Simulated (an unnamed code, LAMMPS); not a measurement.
# Site preference of a vacancy of B in glassy 44SiO2-44B2O3-6MgO-6CaO (mol %) (120 atoms)

Aim: make a vacancy of B at several sites of glassy 44SiO2-44B2O3-6MgO-6CaO (mol %) (120 atoms), relax each, and compare their energies.

Calculated with the unnamed code; Kohn-Sham DFT, PBE, PAW (set soft_2), plane waves.

### Step 1. The starting structure

The cell holds 120 atoms: 14 Si, 28 B, 2 Mg, 2 Ca and 74 O. Its edges and angles: a = 11.309 Å, b = 11.309 Å, c = 11.309 Å, α = 90.0°, β = 90.0°, γ = 90.0°. 120 atoms (14 Si, 28 B, 2 Mg, 2 Ca, 74 O) placed at random at 2.14 g/cm³, melted at 3000 K for 20 ps at fixed volume with the Buckingham and Coulomb pair potential of Guillot and Sator (Geochim. Cosmochim. Acta 71, 1249 (2007)) with the boron terms of Wang et al. (J. Non-Cryst. Solids 498, 294 (2018)). Quenched from 3000 K to 300 K at 50 K/ps and fixed volume, held 10 ps at zero pressure.

What the set-up can't give: The quench rate of 50 K/ps is many orders above laboratory rates, so the cell is likely richer in defects and strain than a real sample. The starting topology of bonds comes from the classical model, and needn't be the one that DFT or experiment would give. Only the Γ point is sampled, in a cell whose shortest periodic width is 11 Å.

### Step 2. Single point at the start

A single point comes first, to see the forces before anything moves.

Contents of input.yaml:

```yaml
crystal:
  lattice:
    - [11.30929, 0.0, 0.0]
    - [0.0, 11.30929, 0.0]
    - [0.0, 0.0, 11.30929]
  atoms:
    - { symbol: Si, position: [0.07331, 0.40179, 0.2888] }
    - { symbol: Si, position: [0.54627, 0.36286, 0.61748] }
    - { symbol: Si, position: [0.30899, 0.95816, 0.27922] }
    - { symbol: Si, position: [0.74084, 0.44779, 0.05416] }
    - { symbol: Si, position: [0.15606, 0.84533, 0.47074] }
    - { symbol: Si, position: [0.44014, 0.63446, 0.25342] }
    - { symbol: Si, position: [0.68115, 0.70876, 0.13026] }
    - { symbol: Si, position: [0.25414, 0.09878, 0.77462] }
    - { symbol: Si, position: [0.73443, 0.23857, 0.47728] }
    - { symbol: Si, position: [0.61691, 0.82285, 0.59098] }
    - { symbol: Si, position: [0.50284, 0.08937, 0.88431] }
    - { symbol: Si, position: [0.70792, 0.55584, 0.53622] }
    - { symbol: Si, position: [0.88288, 0.99294, 0.75558] }
    - { symbol: Si, position: [0.90537, 0.34143, 0.86278] }
    - { symbol: B, position: [0.03615, 0.12653, 0.89873] }
    - { symbol: B, position: [0.54995, 0.00762, 0.27105] }
    - { symbol: B, position: [0.49493, 0.19394, 0.11634] }
    - { symbol: B, position: [0.54448, 0.74575, 0.80787] }
    - { symbol: B, position: [0.40038, 0.19853, 0.43146] }
    - { symbol: B, position: [0.16912, 0.21814, 0.44846] }
    - { symbol: B, position: [0.15067, 0.3387, 0.06538] }
    - { symbol: B, position: [0.75455, 0.27145, 0.24254] }
    - { symbol: B, position: [0.28671, 0.45456, 0.89672] }
    - { symbol: B, position: [0.26692, 0.7766, 0.11279] }
    - { symbol: B, position: [0.16468, 0.14215, 0.19592] }
    - { symbol: B, position: [0.89112, 0.4243, 0.45236] }
    - { symbol: B, position: [0.30585, 0.74957, 0.87818] }
    - { symbol: B, position: [0.29019, 0.34719, 0.67647] }
    - { symbol: B, position: [0.41962, 0.71115, 0.51171] }
    - { symbol: B, position: [0.03166, 0.04892, 0.54727] }
    - { symbol: B, position: [0.10465, 0.47157, 0.5905] }
    - { symbol: B, position: [0.18008, 0.69238, 0.67694] }
    - { symbol: B, position: [0.66263, 0.91408, 0.99318] }
    - { symbol: B, position: [0.92836, 0.09632, 0.23724] }
    - { symbol: B, position: [0.71196, 0.1738, 0.79994] }
    - { symbol: B, position: [0.88853, 0.54164, 0.72842] }
    - { symbol: B, position: [0.5968, 0.50314, 0.83743] }
    - { symbol: B, position: [0.71973, 0.00103, 0.43339] }
    - { symbol: B, position: [0.45626, 0.37194, 0.26876] }
    - { symbol: B, position: [0.81608, 0.90513, 0.16621] }
    - { symbol: B, position: [0.88772, 0.75201, 0.82747] }
    - { symbol: B, position: [0.11322, 0.63783, 0.3104] }
    - { symbol: Mg, position: [0.39567, 0.58283, 0.76329] }
    - { symbol: Mg, position: [0.92007, 0.66526, 0.09149] }
    - { symbol: Ca, position: [0.37894, 0.99616, 0.57368] }
    - { symbol: Ca, position: [0.32128, 0.46361, 0.45406] }
    - { symbol: O, position: [0.42333, 0.76586, 0.8403] }
    - { symbol: O, position: [0.6928, 0.28329, 0.34825] }
    - { symbol: O, position: [0.73015, 0.34228, 0.14487] }
    - { symbol: O, position: [0.2648, 0.78716, 0.98825] }
    - { symbol: O, position: [0.8594, 0.42563, 0.97491] }
    - { symbol: O, position: [0.13015, 0.72536, 0.39227] }
    - { symbol: O, position: [0.59388, 0.46679, 0.5312] }
    - { symbol: O, position: [0.74774, 0.58138, 0.10412] }
    - { symbol: O, position: [0.64102, 0.46287, 0.94573] }
    - { symbol: O, position: [0.63518, 0.79415, 0.01553] }
    - { symbol: O, position: [0.77836, 0.10411, 0.46159] }
    - { symbol: O, position: [0.14747, 0.52473, 0.33853] }
    - { symbol: O, position: [0.08072, 0.15278, 0.50291] }
    - { symbol: O, position: [0.20062, 0.78296, 0.59693] }
    - { symbol: O, position: [0.40108, 0.35083, 0.60925] }
    - { symbol: O, position: [0.38866, 0.62333, 0.59844] }
    - { symbol: O, position: [0.6586, 0.97997, 0.32904] }
    - { symbol: O, position: [0.26531, 0.09321, 0.24917] }
    - { symbol: O, position: [0.2915, 0.42849, 0.77788] }
    - { symbol: O, position: [0.95717, 0.03285, 0.87409] }
    - { symbol: O, position: [0.58275, 0.98467, 0.93153] }
    - { symbol: O, position: [0.38778, 0.04543, 0.8069] }
    - { symbol: O, position: [0.7945, 0.78386, 0.18067] }
    - { symbol: O, position: [0.93032, 0.64785, 0.77679] }
    - { symbol: O, position: [0.23398, 0.69655, 0.79197] }
    - { symbol: O, position: [0.41547, 0.68274, 0.39121] }
    - { symbol: O, position: [0.5397, 0.10036, 0.18414] }
    - { symbol: O, position: [0.58599, 0.1824, 0.80537] }
    - { symbol: O, position: [0.57302, 0.67833, 0.21429] }
    - { symbol: O, position: [0.7916, 0.2615, 0.82738] }
    - { symbol: O, position: [0.99886, 0.46629, 0.52719] }
    - { symbol: O, position: [0.56883, 0.43003, 0.74458] }
    [... 36 atom lines left out ...]
    - { symbol: O, position: [0.60843, 0.82005, 0.73497] }
    - { symbol: O, position: [0.77558, 0.54026, 0.66493] }
    - { symbol: O, position: [0.23181, 0.8707, 0.18587] }
    - { symbol: O, position: [0.57727, 0.62541, 0.81921] }
    - { symbol: O, position: [0.84059, 0.18189, 0.23815] }
    - { symbol: O, position: [0.26806, 0.92375, 0.41046] }
kpoints:
  mp_grid: { grid: [1, 1, 1] }
hamiltonian:
  xc: pbe
scf:
  occupations: { method: gaussian, width: 0.05 }
output:
  forces: true
```

Started as:

```console
$ dft run input.yaml --threads 4 --pin off --max-ram 8192MiB --backend cpu --events-out ev --progress --plain --runs-dir out
```

Numbers of over 12 decimals in the logs are rounded to 6 here.

The program printed:

```text
[...]
Pseudopotentials: kind: paw
Pseudopotential: Si, paw, valence charge 4, recommended cutoff 420 eV (normal), Si.paw
Pseudopotential: B, paw, valence charge 3, recommended cutoff 420 eV (normal), B.paw
Pseudopotential: Mg, paw, valence charge 10, recommended cutoff 420 eV (normal), Mg.paw
Pseudopotential: Ca, paw, valence charge 10, recommended cutoff 420 eV (normal), Ca.paw
Pseudopotential: O, paw, valence charge 6, recommended cutoff 420 eV (normal), O.paw
[... 5 lines on functional and potentials left out ...]
Crystal: 120 atoms, lattice volume = 1446.459 Å³
Basis set: ecut = 420 eV, 28353 PW (Γ), exchange–correlation on 160×160×160 points (8 copies of the dense FFT grid, shifted against one another)
Bands: 432, of which v1, the nominal top of the filled ones, is band 312 counted from 1 (311 counted from 0)
Symmetry: 1 space group operations
Space group: P1 (ITA 1), of the structure as read, at distance tolerance 1.1e-4 Å
k-points: 1
[... 11 lines on functional and potentials left out ...]
Initial density: superposition of atomic densities (neutral atoms: chi_scale 0, normalization atom), corrected by the library's trained network
Initial wavefunctions: pseudopotential atomic-orbital guess
[...]
SCF iter   1: F=—  HF=-62840.702133 eV  |F-HF|=—  |Δ(HF+E_count)|=         —  Δρ=3.58e-3  dr2=2.73e-1  ethr=1.77e-3  ⟨swp⟩=7.0  Hψ=2111  notcnv=0  defer=68
preconditioner: auto → Resta (q_TF=auto, 2.372 Å⁻¹)  ε∞=3.2  [insulator: Δε(μ)=3.714 eV  Ē_g=16.252 eV  σ=0.050 eV  W_gap=1.00  n_scr=340 (ndim 8)  ℏωp=24.0 eV  f_vac=0.167  D(μ)=0.00/eV (n_scr^D=0)  ε∞_Penn≈3.2]
SCF iter   2: F=—  HF=-62840.669235 eV  |F-HF|=—  |Δ(HF+E_count)|=   3.29e-2  Δρ=1.86e-3  dr2=6.65e-2  ethr=4.38e-5  ⟨swp⟩=2.0  Hψ=721  notcnv=0  defer=112
SCF iter   3: F=—  HF=-62840.662012 eV  |F-HF|=—  |Δ(HF+E_count)|=   7.22e-3  Δρ=9.00e-4  dr2=1.82e-2  ethr=1.07e-5  ⟨swp⟩=2.0  Hψ=549  notcnv=0  defer=41
automatic band count: iteration 3 solves 361 bands in place of 432: the levels show a gap, and the empty bands left out lie too high to hold charge; the band table lists the bands solved (type scf.n_extra_bands for more)
SCF iter   4: F=—  HF=-62840.658101 eV  |F-HF|=—  |Δ(HF+E_count)|=   3.91e-3  Δρ=3.04e-4  dr2=1.95e-3  ethr=2.91e-6  ⟨swp⟩=2.0  Hψ=544  notcnv=0  defer=41
SCF iter   5: F=—  HF=-62840.657798 eV  |F-HF|=—  |Δ(HF+E_count)|=   3.03e-4  Δρ=1.82e-4  dr2=4.60e-4  ethr=3.13e-7  ⟨swp⟩=2.0  Hψ=619  notcnv=0  defer=41
[...]
SCF iter   9: F=—  HF=-62840.655179 eV  |F-HF|=—  |Δ(HF+E_count)|=   1.20e-7  Δρ=3.61e-6  dr2=1.85e-7  ethr=3.38e-10  ⟨swp⟩=3.0  Hψ=620  notcnv=0  defer=44
SCF iter  10: F=-62840.655179 eV  HF=-62840.655179 eV  |F-HF|=3.15e-8  |Δ(HF+E_count)|=   1.02e-7  Δρ=2.41e-6  dr2=7.04e-8  ethr=1.60e-11  ⟨swp⟩=5.0  Hψ=1299  notcnv=0
SCF 1 converged in 10 iterations: F = -62840.655179 eV  dr2 = 7.04e-8
[...]
SCF converged after 10 iterations
Free energy (F): -62840.655179 eV
Harris-Foulkes:  -62840.655179 eV  (|F-HF|=3.15e-8)
Internal energy: -62840.655179 eV  (E = F + TS)
E sigma→0 (E₀):  -62840.655179 eV
Fermi energy:    5.343261 eV
--- Per-component energies (eV) ---
[...]
Σ components = -62840.655179   (vs F -62840.655179, Δ=0.00e0)
--- Forces (eV/Å), atoms counted from 1 ---
  atom   1  Si    -0.46296458     0.14192688     1.29611420
  atom   2  Si     0.09146294     1.22034446     1.11518907
  atom   3  Si    -0.65094250    -0.61214775    -2.79944393
  atom   4  Si    -0.56175198    -0.80875838    -3.92335243
[...]
atom 120  O     -0.54465421    -1.04422989     1.90707148
  max |Σ_I F_I| component: 2.98e-5 eV/Å
```

The job ended after 14 s (4 threads of Arm Neoverse V2, shared host; peak memory 2 GiB; 53 s of CPU time).

The r.m.s. force at the start is 1.1 eV/Å.

### Step 3. Relaxation

With the cell held, the atoms are moved downhill towards a nearby minimum.

Contents of input.yaml:

```yaml
crystal:
  lattice:
    - [11.30929, 0.0, 0.0]
    - [0.0, 11.30929, 0.0]
    - [0.0, 0.0, 11.30929]
  atoms:
    [... the 120 atom lines of step 2 ...]
kpoints:
  mp_grid: { grid: [1, 1, 1] }
hamiltonian:
  xc: pbe
scf:
  occupations: { method: gaussian, width: 0.05 }
output:
  forces: true
relax:
  f_tol: 0.05
  max_steps: 120
```

The program printed:

```text
[...]
Crystal: 120 atoms, lattice volume = 1446.459 Å³
Basis set: ecut = 420 eV, 28353 PW (Γ), exchange–correlation on 160×160×160 points (8 copies of the dense FFT grid, shifted against one another)
Bands: 432, of which v1, the nominal top of the filled ones, is band 312 counted from 1 (311 counted from 0)
Symmetry: 1 space group operations
[...]
k-points: 1
[...]
SCF iter   1: F=—  HF=-62840.702132 eV  |F-HF|=—  |Δ(HF+E_count)|=         —  Δρ=3.58e-3  dr2=2.73e-1  ethr=1.77e-3  ⟨swp⟩=7.0  Hψ=2111  notcnv=0  defer=68
[...]
SCF iter   6: F=-62840.655157 eV  HF=-62840.655170 eV  |F-HF|=1.36e-5  |Δ(HF+E_count)|=   2.95e-5  Δρ=6.28e-5  dr2=5.53e-5  ethr=1.00e-8  ⟨swp⟩=3.0  Hψ=1677  notcnv=0
SCF 1 converged in 6 iterations: F = -62840.655157 eV  dr2 = 5.53e-5
[...]
relax step   1: F+E_penalty+E_count = -62840.65515656 eV  Δ(F+E_penalty+E_count) = +0.000e0 eV  max|allowed force component| = 3.923e0 eV/Å  Δτ_max = 0.0000 Å  (6 SCF iters, dr2 threshold 6.25e-5 eV, accepted)
[...]
relax step   2: F+E_penalty+E_count = -62846.49306456 eV  Δ(F+E_penalty+E_count) = -5.838e0 eV  max|allowed force component| = 2.504e0 eV/Å  Δτ_max = 0.1947 Å  (7 SCF iters, dr2 threshold 1.00e-4 eV, accepted)
[...]
relax step   3: F+E_penalty+E_count = -62849.37519439 eV  Δ(F+E_penalty+E_count) = -2.882e0 eV  max|allowed force component| = 1.026e0 eV/Å  Δτ_max = 0.1948 Å  (7 SCF iters, dr2 threshold 1.00e-4 eV, accepted)
relax step   4: F+E_penalty+E_count = -62850.41679389 eV  Δ(F+E_penalty+E_count) = -1.042e0 eV  max|allowed force component| = 9.450e-1 eV/Å  Δτ_max = 0.2000 Å  (7 SCF iters, dr2 threshold 1.00e-4 eV, accepted)
relax step   5: F+E_penalty+E_count = -62851.03203434 eV  Δ(F+E_penalty+E_count) = -6.152e-1 eV  max|allowed force component| = 6.027e-1 eV/Å  Δτ_max = 0.1839 Å  (6 SCF iters, dr2 threshold 1.00e-4 eV, accepted)
relax step   6: F+E_penalty+E_count = -62851.50675810 eV  Δ(F+E_penalty+E_count) = -4.747e-1 eV  max|allowed force component| = 6.041e-1 eV/Å  Δτ_max = 0.2000 Å  (6 SCF iters, dr2 threshold 1.00e-4 eV, accepted)
relax step   7: F+E_penalty+E_count = -62851.64953788 eV  Δ(F+E_penalty+E_count) = -1.428e-1 eV  max|allowed force component| = 5.220e-1 eV/Å  Δτ_max = 0.0688 Å  (6 SCF iters, dr2 threshold 1.00e-4 eV, accepted)
relax step   8: F+E_penalty+E_count = -62851.84480765 eV  Δ(F+E_penalty+E_count) = -1.953e-1 eV  max|allowed force component| = 4.257e-1 eV/Å  Δτ_max = 0.2000 Å  (6 SCF iters, dr2 threshold 1.00e-4 eV, accepted)
relax step   9: F+E_penalty+E_count = -62851.97170480 eV  Δ(F+E_penalty+E_count) = -1.269e-1 eV  max|allowed force component| = 4.992e-1 eV/Å  Δτ_max = 0.1495 Å  (6 SCF iters, dr2 threshold 1.00e-4 eV, accepted)
relax step  10: F+E_penalty+E_count = -62852.05777093 eV  Δ(F+E_penalty+E_count) = -8.607e-2 eV  max|allowed force component| = 8.270e-1 eV/Å  Δτ_max = 0.1756 Å  (6 SCF iters, dr2 threshold 1.00e-4 eV, accepted)
relax step  11: F+E_penalty+E_count = -62852.20563266 eV  Δ(F+E_penalty+E_count) = -1.479e-1 eV  max|allowed force component| = 9.627e-1 eV/Å  Δτ_max = 0.0847 Å  (6 SCF iters, dr2 threshold 1.00e-4 eV, accepted)
relax step  12: F+E_penalty+E_count = -62852.47123860 eV  Δ(F+E_penalty+E_count) = -2.656e-1 eV  max|allowed force component| = 5.508e-1 eV/Å  Δτ_max = 0.2000 Å  (6 SCF iters, dr2 threshold 1.00e-4 eV, accepted)
relax step  13: F+E_penalty+E_count = -62852.54538263 eV  Δ(F+E_penalty+E_count) = -7.414e-2 eV  max|allowed force component| = 5.502e-1 eV/Å  Δτ_max = 0.1997 Å  (6 SCF iters, dr2 threshold 9.93e-5 eV, accepted)
relax step  14: F+E_penalty+E_count = -62852.49183858 eV  Δ(F+E_penalty+E_count) = +5.354e-2 eV  max|allowed force component| = 9.256e-1 eV/Å  Δτ_max = 0.2000 Å  (6 SCF iters, dr2 threshold 9.91e-5 eV, rejected (line search))
relax step  15: F+E_penalty+E_count = -62852.64287961 eV  Δ(F+E_penalty+E_count) = -9.750e-2 eV  max|allowed force component| = 2.499e-1 eV/Å  Δτ_max = 0.1000 Å  (9 SCF iters, accepted)
relax step  16: F+E_penalty+E_count = -62852.66750465 eV  Δ(F+E_penalty+E_count) = -2.463e-2 eV  max|allowed force component| = 2.660e-1 eV/Å  Δτ_max = 0.0660 Å  (6 SCF iters, dr2 threshold 1.29e-5 eV, accepted)
relax step  17: F+E_penalty+E_count = -62852.61126998 eV  Δ(F+E_penalty+E_count) = +5.623e-2 eV  max|allowed force component| = 4.407e-1 eV/Å  Δτ_max = 0.1500 Å  (7 SCF iters, dr2 threshold 1.46e-5 eV, rejected (line search))
relax step  18: F+E_penalty+E_count = -62852.69107116 eV  Δ(F+E_penalty+E_count) = -2.357e-2 eV  max|allowed force component| = 8.133e-2 eV/Å  Δτ_max = 0.0721 Å  (9 SCF iters, accepted)
relax step  19: F+E_penalty+E_count = -62852.69274285 eV  Δ(F+E_penalty+E_count) = -1.672e-3 eV  max|allowed force component| = 7.391e-2 eV/Å  Δτ_max = 0.0057 Å  (6 SCF iters, accepted)
relax step  20: F+E_penalty+E_count = -62852.70129844 eV  Δ(F+E_penalty+E_count) = -8.556e-3 eV  max|allowed force component| = 7.988e-2 eV/Å  Δτ_max = 0.0717 Å  (9 SCF iters, accepted)
relax step  21: F+E_penalty+E_count = -62852.69827185 eV  Δ(F+E_penalty+E_count) = +3.027e-3 eV  max|allowed force component| = 2.205e-1 eV/Å  Δτ_max = 0.0407 Å  (6 SCF iters, dr2 threshold 5.27e-6 eV, rejected (line search))
[...]
relax step  22: F+E_penalty+E_count = -62852.70510105 eV  Δ(F+E_penalty+E_count) = -3.803e-3 eV  max|allowed force component| = 4.955e-2 eV/Å  Δτ_max = 0.0201 Å  (8 SCF iters, accepted)
SCF converged after 8 iterations
Free energy (F): -62852.705101 eV
[...]
Internal energy: -62852.705101 eV  (E = F + TS)
E sigma→0 (E₀):  -62852.705101 eV
Fermi energy:    5.091963 eV
[...]
--- Forces (eV/Å), atoms counted from 1 ---
  atom   1  Si     0.00436008     0.00387875    -0.00117513
  atom   2  Si     0.00373024    -0.00916039    -0.01994193
  atom   3  Si    -0.00402750     0.00044067    -0.02045291
  atom   4  Si     0.02017032     0.01882179     0.00421839
  atom   5  Si    -0.00987502     0.01586415    -0.01052793
  atom   6  Si    -0.00033360     0.00126301     0.00692729
  atom   7  Si     0.00685505    -0.00670756     0.00931981
  atom   8  Si    -0.01034524     0.00480617     0.02880311
  atom   9  Si     0.01247976    -0.00347001    -0.00614118
  atom  10  Si    -0.00650781     0.00553743    -0.02567221
  atom  11  Si     0.00729749    -0.00198905     0.00068864
  atom  12  Si     0.01830606     0.00090769    -0.00774878
  atom  13  Si     0.01226546    -0.00643276    -0.00595753
  atom  14  Si     0.01626441     0.00802215     0.00608221
[...]
atom 119  O      0.00347726     0.00393409    -0.00183612
  atom 120  O     -0.00830048    -0.00680034     0.01992995
  max |Σ_I F_I| component: 3.75e-5 eV/Å
--- Relaxed structure (22 steps of the walk, 19 accepted, 0 SCFs on fresh bases) ---
  F+E_penalty+E_count = -62852.70510105 eV   max|allowed force component| = 4.955e-2 eV/Å
  atoms:
    - { symbol: Si, position: [0.082962, 0.404639, 0.296692] }
    - { symbol: Si, position: [0.568489, 0.400627, 0.622810] }
    - { symbol: Si, position: [0.280053, 0.927040, 0.269774] }
    - { symbol: Si, position: [0.755156, 0.463728, 0.040397] }
[...]
- { symbol: O, position: [0.249781, 0.884604, 0.408865] }
```

Run time: 4 min. Hardware: 4 threads; peak memory 2 GiB; 15 min of CPU time.

The relaxation converged after 22 steps, 12.0 eV below its start, with a largest force component of 0.050 eV/Å.

(Part 1 of 3 ends here.)

[Logs are printed without paths, hosts, clocks, repeated set-up lines and the standing remarks that a program may print on its own settings, such as how far it seeks lower states.]

[Hosts, paths, dates, database ids (printed as entryN), source tags and the programs' standing remarks are cut or masked in the printed files.]
